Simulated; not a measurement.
**CrO2: parallel and opposed starts**

Does CrO2 prefer parallel or opposed moments?

Main program and level: unnamed code; PBE with U = 4.55 eV on Cr d; plane-wave spin-polarised DFT, collinear, default PAW files, self-consistent single point.

## (1) Starting point

It takes space group P-42_1m (No. 113, tetragonal). Conventional cell: a = 4.471 Å, b = 4.471 Å, c = 2.995 Å, α = 90.00°, β = 90.00°, γ = 90.00°. Cr has 6 O at 1.89 to 1.99 Å nearest. O has 3 Cr at 1.89 to 1.99 Å nearest. Farther neighbours and most contacts between anions are not listed.

## (2) Order 1, typed as ferro ++

The first start has every moment pointing the same way.

Contents of input.yaml:

```yaml
crystal:
  lattice:
    - [4.4713430006, 0.0, 0.0]
    - [0.0, 4.4713430006, 0.0]
    - [0.0, 0.0, 2.995176]
  atoms:
    - { symbol: Cr, position: [0.0, 0.5, 0.2384505], spin: 3.0 }
    - { symbol: Cr, position: [0.5, 0.0, 0.7615495], spin: 3.0 }
    - { symbol: O, position: [0.701707, 0.201707, 0.2536235] }
    - { symbol: O, position: [0.298293, 0.798293, 0.2536235] }
    - { symbol: O, position: [0.201707, 0.298293, 0.7463765] }
    - { symbol: O, position: [0.798293, 0.701707, 0.7463765] }
magnetization:
  spin_polarized: true
kpoints:
  mp_grid: { grid: [6, 6, 10] }
hamiltonian:
  xc: pbe
  hubbard:
    sites: [{ species: Cr, l: d, u_eff: 4.55 }]
    projectors: ortho-atomic
scf:
  occupations: { method: fermi_dirac, width: 0.1 }
checkpoint:
  write: ground.run
  compress: false
  write_wavefunctions: false
  write_every: 100000
```

On the command line:

```
dft run input.yaml --threads 4 --pin off --max-ram 8192MiB --backend cpu --events-out ev --progress --plain --runs-dir out
```

Numbers of over 12 decimals in the logs are rounded to 6 here.

Output:

```text
Engine: dft, aarch64-unknown-linux-gnu
Pseudopotentials: kind: paw
Pseudopotential: Cr, paw, valence charge 14, recommended cutoff 420 eV (normal), Cr.paw
Pseudopotential: O, paw, valence charge 6, recommended cutoff 420 eV (normal), O.paw
Functional definition: PBE
  parameter kappa = 0.804
  parameter beta = 0.066725
  exchange = pbe_x(kappa = kappa, mu = beta*pi^2/3)
  correlation = pbe_c(beta = beta)
Crystal: 6 atoms, lattice volume = 59.882 Å³
Basis set: ecut = 420 eV, 1179 PW (Γ)
Bands: 35, of which v1, the nominal top of the filled ones, is band 26 counted from 1 (25 counted from 0)
Symmetry: 8 space group operations
Space group: P-421m (ITA 113), of the structure as read, at distance tolerance 3.9e-5 Å
Magnetic group: BNS 113.267 (UNI 927), of the structure as read, at distance tolerance 3.9e-5 Å
k-points: 60 of 360 (time reversal used)
Non-local potential: Cr, projectors of the file, l = 0: 3, l = 1: 2, l = 2: 3, l = 3: 1
Non-local potential: O, projectors of the file, l = 0: 2, l = 1: 2, l = 2: 1
PAW form: soft (Blöchl's): semilocal exchange-correlation on the pseudo side does not see the compensation charge
PAW one-centre angular grid: Cr, 590 points (default); XC on 64 Gauss nodes
PAW one-centre angular grid: O, 110 points (default); XC on 64 Gauss nodes
Initial density: superposition of atomic densities (chi_scale 0.1, normalization cell, long waves kept (reshape's long-wave potential 0.00 eV rms))
Starting moments: Σ|m| = 6 μB on 2 of 6 sites
Initial wavefunctions: pseudopotential atomic-orbital guess
Functional: x = pbe(κ = 0.804, μ = 0.219515), c = pbe(β = 0.066725)
SCF iter   1: F=—  HF=-9017.052800 eV  |F-HF|=—  |Δ(HF+E_count)|=         —  Δρ=6.89e-2 (↑6.89e-2 ↓6.30e-2)  dr2=3.74e0  dr2_m=1.50e0  M=4.000 μB ∫|m|=6.287 μB  β_m=0.30  ethr=3.10e-3  ⟨swp⟩=5.0  Hψ=13446  notcnv=0
preconditioner: auto → Kerker (q_TF=auto, 2.665 Å⁻¹)  [metal: Δε(μ)=0.028 eV  Ē_g=11.222 eV  σ=0.100 eV  W_gap=0.07  n_scr=18 (ndim 8)  ℏωp=28.8 eV  f_vac=0.000  D(μ)=1.58/eV (n_scr^D=10)]
spin=Collinear: Kerker preconditioning applied to the charge; magnetization (m = ρ↑ − ρ↓) channel mixes plain (no charge-response kernel on spin).
SCF iter   2: F=—  HF=-9017.981089 eV  |F-HF|=—  |Δ(HF+E_count)|=   9.28e-1  Δρ=4.10e-2 (↑4.10e-2 ↓4.09e-2)  dr2=5.45e-1  dr2_m=7.06e-1  M=4.003 μB ∫|m|=6.659 μB  β_m=0.30  ethr=3.10e-3  ⟨swp⟩=2.6  Hψ=7668  notcnv=0  defer=69
SCF iter   3: F=—  HF=-9018.656292 eV  |F-HF|=—  |Δ(HF+E_count)|=   6.75e-1  Δρ=3.07e-2 (↑3.07e-2 ↓2.83e-2)  dr2=2.00e-1  dr2_m=3.80e-1  M=4.002 μB ∫|m|=6.740 μB  β_m=0.30  ethr=1.05e-3  ⟨swp⟩=2.0  Hψ=5226  notcnv=0  defer=69
SCF iter   4: F=—  HF=-9019.031551 eV  |F-HF|=—  |Δ(HF+E_count)|=   3.75e-1  Δρ=2.14e-2 (↑2.14e-2 ↓1.83e-2)  dr2=3.29e-2  dr2_m=2.08e-1  M=4.001 μB ∫|m|=6.809 μB  β_m=1.00  ethr=3.84e-4  ⟨swp⟩=2.0  Hψ=8058  notcnv=0  defer=73
SCF iter   5: F=—  HF=-9019.306355 eV  |F-HF|=—  |Δ(HF+E_count)|=   2.75e-1  Δρ=4.08e-3 (↑4.08e-3 ↓3.03e-3)  dr2=6.87e-3  dr2_m=4.65e-3  M=4.000 μB ∫|m|=6.903 μB  β_m=1.00  ethr=6.32e-5  ⟨swp⟩=2.0  Hψ=8437  notcnv=0  defer=74
SCF iter   6: F=—  HF=-9019.402014 eV  |F-HF|=—  |Δ(HF+E_count)|=   9.57e-2  Δρ=2.34e-3 (↑2.34e-3 ↓1.44e-3)  dr2=3.21e-3  dr2_m=8.35e-4  M=4.000 μB ∫|m|=6.918 μB  β_m=1.00  ethr=1.32e-5  ⟨swp⟩=2.1  Hψ=6818  notcnv=0  defer=69
SCF iter   7: F=—  HF=-9019.461006 eV  |F-HF|=—  |Δ(HF+E_count)|=   5.90e-2  Δρ=1.68e-3 (↑1.68e-3 ↓7.00e-4)  dr2=1.33e-3  dr2_m=5.04e-4  M=4.000 μB ∫|m|=6.894 μB  β_m=0.30  ethr=6.18e-6  ⟨swp⟩=2.0  Hψ=7415  notcnv=0  defer=69
SCF iter   8: F=—  HF=-9019.496401 eV  |F-HF|=—  |Δ(HF+E_count)|=   3.54e-2  Δρ=1.44e-3 (↑1.44e-3 ↓1.28e-3)  dr2=1.02e-4  dr2_m=9.67e-4  M=4.000 μB ∫|m|=6.874 μB  β_m=0.30  ethr=2.56e-6  ⟨swp⟩=2.0  Hψ=6364  notcnv=0  defer=69
SCF iter   9: F=—  HF=-9019.518174 eV  |F-HF|=—  |Δ(HF+E_count)|=   2.18e-2  Δρ=1.91e-3 (↑1.91e-3 ↓1.26e-3)  dr2=3.03e-4  dr2_m=1.36e-3  M=4.000 μB ∫|m|=6.852 μB  β_m=0.30  ethr=1.96e-7  ⟨swp⟩=2.0  Hψ=7518  notcnv=0  defer=69
SCF iter  10: F=—  HF=-9019.531650 eV  |F-HF|=—  |Δ(HF+E_count)|=   1.35e-2  Δρ=1.97e-3 (↑1.97e-3 ↓1.21e-3)  dr2=2.01e-4  dr2_m=1.37e-3  M=4.000 μB ∫|m|=6.837 μB  β_m=0.30  ethr=1.96e-7  ⟨swp⟩=2.0  Hψ=6954  notcnv=0  defer=69
[...]
SCF iter  12: F=—  HF=-9019.545231 eV  |F-HF|=—  |Δ(HF+E_count)|=   5.28e-3  Δρ=1.55e-3 (↑1.19e-3 ↓1.55e-3)  dr2=1.20e-4  dr2_m=1.02e-3  M=4.000 μB ∫|m|=6.817 μB  β_m=0.30  ethr=5.01e-8  ⟨swp⟩=2.0  Hψ=7149  notcnv=0  defer=69
SCF iter  13: F=—  HF=-9019.548646 eV  |F-HF|=—  |Δ(HF+E_count)|=   3.41e-3  Δρ=1.71e-3 (↑1.71e-3 ↓1.00e-3)  dr2=2.25e-4  dr2_m=1.01e-3  M=4.000 μB ∫|m|=6.800 μB  β_m=0.30  ethr=5.01e-8  ⟨swp⟩=2.0  Hψ=7329  notcnv=0  defer=69
SCF iter  14: F=—  HF=-9019.550839 eV  |F-HF|=—  |Δ(HF+E_count)|=   2.19e-3  Δρ=1.27e-3 (↑1.27e-3 ↓1.07e-3)  dr2=1.51e-5  dr2_m=7.54e-4  M=4.000 μB ∫|m|=6.794 μB  β_m=0.30  ethr=5.01e-8  ⟨swp⟩=2.0  Hψ=7321  notcnv=0  defer=69
SCF iter  15: F=—  HF=-9019.552311 eV  |F-HF|=—  |Δ(HF+E_count)|=   1.47e-3  Δρ=1.31e-3 (↑1.31e-3 ↓8.24e-4)  dr2=1.01e-4  dr2_m=6.24e-4  M=4.000 μB ∫|m|=6.784 μB  β_m=0.30  ethr=2.91e-8  ⟨swp⟩=2.0  Hψ=7036  notcnv=0  defer=69
Mixer restart at iter 15: flushing history
spin-set hold released at iteration 15 (site moments' squared step at or under half its running peak, from the soft ceiling on): the magnetisation degrees of freedom join the quasi-Newton model from the next iteration; the mixer history was flushed
SCF iter  16: F=—  HF=-9019.553271 eV  |F-HF|=—  |Δ(HF+E_count)|=   9.60e-4  Δρ=1.08e-3 (↑1.08e-3 ↓7.55e-4)  dr2=2.73e-5  dr2_m=4.55e-4  M=4.000 μB ∫|m|=6.780 μB  β_m=0.56  ethr=2.91e-8  ⟨swp⟩=2.1  Hψ=7123  notcnv=0  defer=69
SCF iter  17: F=—  HF=-9019.555159 eV  |F-HF|=—  |Δ(HF+E_count)|=   1.89e-3  Δρ=9.25e-4 (↑9.25e-4 ↓1.22e-4)  dr2=3.71e-4  dr2_m=1.40e-4  M=4.000 μB ∫|m|=6.752 μB  β_m=0.56  ethr=2.91e-8  ⟨swp⟩=3.0  Hψ=8321  notcnv=0  defer=69
SCF iter  18: F=—  HF=-9019.555260 eV  |F-HF|=—  |Δ(HF+E_count)|=   1.01e-4  Δρ=1.55e-4 (↑1.55e-4 ↓1.49e-4)  dr2=1.22e-5  dr2_m=7.05e-6  M=4.000 μB ∫|m|=6.747 μB  β_m=0.78  ethr=2.91e-8  ⟨swp⟩=2.3  Hψ=7839  notcnv=0  defer=69
SCF iter  19: F=—  HF=-9019.555276 eV  |F-HF|=—  |Δ(HF+E_count)|=   1.65e-5  Δρ=3.29e-5 (↑3.29e-5 ↓3.06e-5)  dr2=5.05e-7  dr2_m=4.03e-7  M=4.000 μB ∫|m|=6.745 μB  β_m=0.89  ethr=2.35e-8  ⟨swp⟩=2.0  Hψ=6568  notcnv=0  defer=69
SCF iter  20: F=-9019.555277 eV  HF=-9019.555277 eV  |F-HF|=5.22e-8  |Δ(HF+E_count)|=   9.21e-7  Δρ=8.67e-6 (↑8.67e-6 ↓5.58e-6)  dr2=5.01e-8  dr2_m=1.40e-8  M=4.000 μB ∫|m|=6.744 μB  ethr=1.92e-10  ⟨swp⟩=1.0  Hψ=11861  notcnv=0
SCF 1 converged in 20 iterations: F = -9019.555277 eV  dr2 = 5.01e-8
  greatest PAW one-centre occupation: 1.000 electrons in one spin orbital (limit 2), on the Cr atom at site 1 (counted from 0), in its partial waves of l = 0
SCF converged after 20 iterations
Magnetization: 4.0000 μB (28.0000 up, 24.0000 down)
Absolute magnetization: 6.7445 μB (∫|ρ↑−ρ↓|, with the PAW one-centre terms)
Spin contamination: 0.7983 ħ² per cell (⟨S²⟩ above its minimum at these occupations)
Per-site moments (μB) at R_I (Å): [(2.129707, 0.778298), (2.129707, 0.778298), (-0.308149, 0.778298), (-0.308149, 0.778298), (-0.308149, 0.778298), (-0.308149, 0.778298)]
Free energy (F): -9019.555277 eV
Harris-Foulkes:  -9019.555277 eV  (|F-HF|=5.22e-8)
Internal energy: -9019.507606 eV  (E = F + TS)
E sigma→0 (E₀):  -9019.531442 eV
Entropy (-TS):   -0.047671 eV (-7.945 meV/atom)
Fermi energy:    9.497827 eV
--- Per-component energies (eV) ---
  E_band       = -543.539311
  E_kinetic    = 1373.297466
  E_local      = -4502.390754  (includes V_loc(G=0)·N_el)
  E_nonlocal   = 346.713235
  E_hartree    = 1792.006845
  E_xc         = -570.635865
  E_vxc        = -727.703530  (∫ρ·V_xc dr)
  E_hubbard    = 6.346806  (on-site DFT+U / exact-exchange correction)
  E_vhub       = -6.604558  (the Hubbard potential's part of the band-sum identity)
  E_paw        = -3017.290859  (= ΣΔE_a)
  E_vpaw       = -610.870133  (= ΣTr[D̂ρ^β])
  E_aug_tail   = 0.010720  (compensation charges beyond the density's cutoff)
  E_ewald      = -4447.565201
  E_smearing   = -0.047671  (= −TS)
  E_closure    = 0.000000  (closes the sum)
  Σ components = -9019.555277   (vs F -9019.555277, Δ=0.00e0)
Occupation matrices written to <dir>
```

It took 14 s on 4 threads of Arm Neoverse V1, shared host; peak memory 0.52 GiB.

In the SCF lines HF is the Harris–Foulkes energy and dr2 the Hartree energy of the density residual, in eV; the loop may stop once dr2 is under the threshold and the program's other checks hold. Hψ counts applications of the Hamiltonian.

Site moment by atom:

```csv
atom,site moment (μB)
Cr1,2.13
Cr2,2.13
O3,-0.31
O4,-0.31
O5,-0.31
O6,-0.31
```

The run ends ferromagnetic, with moments up to 2.13 μB.

## (3) Start 2: antiferro q=(0,0,1/2) +−−+

Wavevectors q are in fractions of the reciprocal vectors of the first cell as typed.

Opposed moments come next; the k mesh has the same density, so that energies compare.

The shells start from the occupation matrices of the lowest run so far, in the hope that the orders share one orbital state.

This order needs a doubled cell of 12 atoms.

Contents of input.yaml:

```yaml
crystal:
  lattice:
    - [4.4713430006, 0.0, 0.0]
    - [0.0, 4.4713430006, 0.0]
    - [0.0, 0.0, 5.990352]
  atoms:
    - { symbol: Cr, position: [0.0, 0.5, 0.11922525], spin: 3.0 }
    - { symbol: Cr, position: [0.0, 0.5, 0.61922525], spin: -3.0 }
    - { symbol: Cr, position: [0.5, 0.0, 0.38077475], spin: -3.0 }
    - { symbol: Cr, position: [0.5, 0.0, 0.88077475], spin: 3.0 }
    - { symbol: O, position: [0.701707, 0.201707, 0.12681175] }
    - { symbol: O, position: [0.701707, 0.201707, 0.62681175] }
    - { symbol: O, position: [0.298293, 0.798293, 0.12681175] }
    - { symbol: O, position: [0.298293, 0.798293, 0.62681175] }
    - { symbol: O, position: [0.201707, 0.298293, 0.37318825] }
    - { symbol: O, position: [0.201707, 0.298293, 0.87318825] }
    - { symbol: O, position: [0.798293, 0.701707, 0.37318825] }
    - { symbol: O, position: [0.798293, 0.701707, 0.87318825] }
magnetization:
  spin_polarized: true
kpoints:
  mp_grid: { grid: [6, 6, 5] }
hamiltonian:
  xc: pbe
  hubbard:
    occupation_matrices:
      a0_more:
        matrix:
          - [0.8104, 0.0, 0.0, 0.0, 0.2605]
          - [0.0, 0.6483, 0.2634, 0.0, 0.0]
          - [0.0, 0.2634, 0.6483, 0.0, 0.0]
          - [0.0, 0.0, 0.0, 0.7521, 0.0]
          - [0.2605, 0.0, 0.0, 0.0, 0.588]
      a0_less:
        matrix:
          - [0.1285, 0.0, 0.0, 0.0, -0.0935]
          - [0.0, 0.1749, -0.0788, 0.0, 0.0]
          - [0.0, -0.0788, 0.1749, 0.0, 0.0]
          - [0.0, 0.0, 0.0, 0.1048, 0.0]
          - [-0.0935, 0.0, 0.0, 0.0, 0.2111]
      a1_more:
        matrix:
          - [0.8104, 0.0, 0.0, 0.0, -0.2605]
          - [0.0, 0.6483, -0.2634, 0.0, 0.0]
          - [0.0, -0.2634, 0.6483, 0.0, 0.0]
          - [0.0, 0.0, 0.0, 0.7521, 0.0]
          - [-0.2605, 0.0, 0.0, 0.0, 0.588]
      a1_less:
        matrix:
          - [0.1285, 0.0, 0.0, 0.0, 0.0935]
          - [0.0, 0.1749, 0.0788, 0.0, 0.0]
          - [0.0, 0.0788, 0.1749, 0.0, 0.0]
          - [0.0, 0.0, 0.0, 0.1048, 0.0]
          - [0.0935, 0.0, 0.0, 0.0, 0.2111]
    sites:
      - { site: 0, l: d, u_eff: 4.55, starting_ns: [{ spin: up, occupation_matrix: a0_more }, { spin: down, occupation_matrix: a0_less }] }
      - { site: 1, l: d, u_eff: 4.55, starting_ns: [{ spin: up, occupation_matrix: a0_less }, { spin: down, occupation_matrix: a0_more }] }
      - { site: 2, l: d, u_eff: 4.55, starting_ns: [{ spin: up, occupation_matrix: a1_less }, { spin: down, occupation_matrix: a1_more }] }
      - { site: 3, l: d, u_eff: 4.55, starting_ns: [{ spin: up, occupation_matrix: a1_more }, { spin: down, occupation_matrix: a1_less }] }
    projectors: ortho-atomic
scf:
  occupations: { method: fermi_dirac, width: 0.1 }
  lower_state_search: "off"
checkpoint:
  write: ground.run
  compress: false
  write_wavefunctions: false
  write_every: 100000
```

Output:

```text
[...]
Crystal: 12 atoms, lattice volume = 119.765 Å³
Basis set: ecut = 420 eV, 2381 PW (Γ)
Bands: 70, of which v1, the nominal top of the filled ones, is band 52 counted from 1 (51 counted from 0)
Symmetry: 8 space group operations
[...]
k-points: 30 of 180 (time reversal used)
[...]
Starting moments: Σ|m| = 12 μB on 4 of 12 sites
Starting magnetic order: antiferromagnet; a translation exchanges its spin sublattices: spin-degenerate at every k-point
[...]
the translation (0, 0, 0.5) carries every atom to within crystal.symmetry.tolerance of an atom of its element with the starting moment reversed, but both spin channels are solved: the dense FFT box has an odd point count along it
SCF iter   1: F=—  HF=-18037.053305 eV  |F-HF|=—  |Δ(HF+E_count)|=         —  Δρ=7.81e-2 (↑7.81e-2 ↓7.81e-2)  dr2=1.41e1  dr2_m=3.38e0  M=0.000 μB ∫|m|=10.689 μB  β_m=0.30  ethr=3.10e-3  ⟨swp⟩=4.5  Hψ=12432  notcnv=0  defer=120
[...]
SCF iter   6: F=—  HF=-18038.268579 eV  |F-HF|=—  |Δ(HF+E_count)|=   5.37e-2  Δρ=3.20e-3 (↑3.20e-3 ↓3.20e-3)  dr2=5.42e-3  dr2_m=9.86e-3  M=-0.000 μB ∫|m|=12.169 μB  β_m=0.30  ethr=8.62e-6  ⟨swp⟩=2.1  Hψ=7092  notcnv=0  defer=636
[...]
spin-set hold released at iteration 6 (site moments contracting): the magnetisation degrees of freedom join the quasi-Newton model from the next iteration; the mixer history was flushed
SCF iter   7: F=—  HF=-18038.295536 eV  |F-HF|=—  |Δ(HF+E_count)|=   2.70e-2  Δρ=2.72e-3 (↑2.72e-3 ↓2.72e-3)  dr2=3.67e-3  dr2_m=7.29e-3  M=-0.000 μB ∫|m|=12.162 μB  β_m=0.65  ethr=5.21e-6  ⟨swp⟩=2.1  Hψ=5094  notcnv=0  defer=626
[...]
SCF iter  16: F=-18038.336425 eV  HF=-18038.336425 eV  |F-HF|=5.27e-8  |Δ(HF+E_count)|=   7.88e-9  Δρ=5.49e-6 (↑3.71e-6 ↓5.49e-6)  dr2=8.54e-8  dr2_m=2.39e-9  M=0.000 μB ∫|m|=12.021 μB  ethr=9.62e-11  ⟨swp⟩=2.0  Hψ=7523  notcnv=0
SCF 1 converged in 16 iterations: F = -18038.336425 eV  dr2 = 8.54e-8
[...]
SCF converged after 16 iterations
Magnetization: 0.0000 μB (52.0000 up, 52.0000 down)
Absolute magnetization: 12.0338 μB (∫|ρ↑−ρ↓|, with the PAW one-centre terms)
[...]
Per-site moments (μB) at R_I (Å): [(2.027234, 0.778298), (-2.027239, 0.778298), (-2.027239, 0.778298), (2.027234, 0.778298), (-0.190737, 0.778298), (0.190745, 0.778298), (-0.190737, 0.778298), (0.190745, 0.778298), (0.190745, 0.778298), (-0.190737, 0.778298), (0.190745, 0.778298), (-0.190737, 0.778298)]
Free energy (F): -18038.336425 eV
[...]
Internal energy: -18038.247762 eV  (E = F + TS)
E sigma→0 (E₀):  -18038.292094 eV
Entropy (-TS):   -0.088663 eV (-7.389 meV/atom)
Fermi energy:    9.288159 eV
[...]
--- Specified on-site occupations, and those of the state reported ---
  electrons in the specified blocks: 16.9652 specified, 16.8937 found
  site 3 (l=d) ↑: largest change of an orbital's occupation 0.0849; electrons 3.4471 specified, 3.3612 found; spectral distance 0.0943
[...]
site 1 (l=d) ↓: largest change of an orbital's occupation 0.0849; electrons 3.4471 specified, 3.3612 found; spectral distance 0.0943
[...]
Occupation matrices written to <dir>
```

Run time: 24 s. Hardware: 4 threads; peak memory 0.78 GiB.

Site moment by atom:

```csv
atom,site moment (μB)
Cr1,2.03
Cr2,-2.03
Cr3,-2.03
Cr4,2.03
O5,-0.19
O6,0.19
O7,-0.19
O8,0.19
O9,0.19
O10,-0.19
O11,0.19
O12,-0.19
```

The program warns that the typed orbital occupations were not kept in this run.

The run ends antiferromagnetic, with moments up to 2.03 μB, 64.5 meV an atom above the first run in free energy.

## (4) Order 3, typed as antiferro +−

A self-consistent run from these starting moments shows which magnetic state they lead to.

To compare like with like, the orbital state of the lowest run so far is carried over.

Contents of input.yaml:

```yaml
crystal:
  lattice:
    - [4.4713430006, 0.0, 0.0]
    - [0.0, 4.4713430006, 0.0]
    - [0.0, 0.0, 2.995176]
  atoms:
    - { symbol: Cr, position: [0.0, 0.5, 0.2384505], spin: 3.0 }
    - { symbol: Cr, position: [0.5, 0.0, 0.7615495], spin: -3.0 }
    - { symbol: O, position: [0.701707, 0.201707, 0.2536235] }
    - { symbol: O, position: [0.298293, 0.798293, 0.2536235] }
    - { symbol: O, position: [0.201707, 0.298293, 0.7463765] }
    - { symbol: O, position: [0.798293, 0.701707, 0.7463765] }
magnetization:
  spin_polarized: true
kpoints:
  mp_grid: { grid: [6, 6, 10] }
hamiltonian:
  xc: pbe
  hubbard:
    occupation_matrices:
      a0_more:
        matrix:
          - [0.8104, 0.0, 0.0, 0.0, 0.2605]
          - [0.0, 0.6483, 0.2634, 0.0, 0.0]
          - [0.0, 0.2634, 0.6483, 0.0, 0.0]
          - [0.0, 0.0, 0.0, 0.7521, 0.0]
          - [0.2605, 0.0, 0.0, 0.0, 0.588]
      a0_less:
        matrix:
          - [0.1285, 0.0, 0.0, 0.0, -0.0935]
          - [0.0, 0.1749, -0.0788, 0.0, 0.0]
          - [0.0, -0.0788, 0.1749, 0.0, 0.0]
          - [0.0, 0.0, 0.0, 0.1048, 0.0]
          - [-0.0935, 0.0, 0.0, 0.0, 0.2111]
      a1_more:
        matrix:
          - [0.8104, 0.0, 0.0, 0.0, -0.2605]
          - [0.0, 0.6483, -0.2634, 0.0, 0.0]
          - [0.0, -0.2634, 0.6483, 0.0, 0.0]
          - [0.0, 0.0, 0.0, 0.7521, 0.0]
          - [-0.2605, 0.0, 0.0, 0.0, 0.588]
      a1_less:
        matrix:
          - [0.1285, 0.0, 0.0, 0.0, 0.0935]
          - [0.0, 0.1749, 0.0788, 0.0, 0.0]
          - [0.0, 0.0788, 0.1749, 0.0, 0.0]
          - [0.0, 0.0, 0.0, 0.1048, 0.0]
          - [0.0935, 0.0, 0.0, 0.0, 0.2111]
    sites:
      - { site: 0, l: d, u_eff: 4.55, starting_ns: [{ spin: up, occupation_matrix: a0_more }, { spin: down, occupation_matrix: a0_less }] }
      - { site: 1, l: d, u_eff: 4.55, starting_ns: [{ spin: up, occupation_matrix: a1_less }, { spin: down, occupation_matrix: a1_more }] }
    projectors: ortho-atomic
scf:
  occupations: { method: fermi_dirac, width: 0.1 }
  lower_state_search: "off"
checkpoint:
  write: ground.run
  compress: false
  write_wavefunctions: false
  write_every: 100000
```

Output:

```text
[...]
Crystal: 6 atoms, lattice volume = 59.882 Å³
Basis set: ecut = 420 eV, 1179 PW (Γ)
Bands: 35, of which v1, the nominal top of the filled ones, is band 26 counted from 1 (25 counted from 0)
Symmetry: 4 space group operations
[...]
k-points: 78 of 360 (time reversal used)
[...]
Starting moments: Σ|m| = 6 μB on 2 of 6 sites
[...]
Free energy (F): -9018.917741 eV
[...]
Internal energy: -9018.868677 eV  (E = F + TS)
E sigma→0 (E₀):  -9018.893209 eV
Entropy (-TS):   -0.049064 eV (-8.177 meV/atom)
Fermi energy:    9.370935 eV
[...]
--- Specified on-site occupations, and those of the state reported ---
  electrons in the specified blocks: 8.4826 specified, 8.3891 found
[...]
Occupation matrices written to <dir>
[key lines of the parts left out:]
SCF converged after 19 iterations
Magnetization: -0.0000 μB (26.0000 up, 26.0000 down)
```

Wall time 17 s (4 threads); peak memory 0.58 GiB.

Site moment by atom:

```csv
atom,site moment (μB)
Cr1,1.89
Cr2,-1.89
O3,-0.03
O4,-0.03
O5,0.03
O6,0.03
```

The program warns that the typed orbital occupations were not kept in this run.

The run ends antiferromagnetic, with moments up to 1.89 μB, 106 meV an atom above the first run in free energy.

(Continued in part 2 of 2.)

[Logs and program files are shortened in this print: banners, set-up blocks, solver, clock and traceback lines can be left out without a mark of their own.]

[Logs are printed without paths, hosts, clocks, repeated set-up lines and the standing remarks that a program may print on its own settings, such as how far it seeks lower states.]

[Hosts, paths, dates, database ids (printed as entryN), source tags and the programs' standing remarks are cut or masked in the printed files.]

[Where a cell is said to come from a database of computed structures, the database is the Materials Project.]
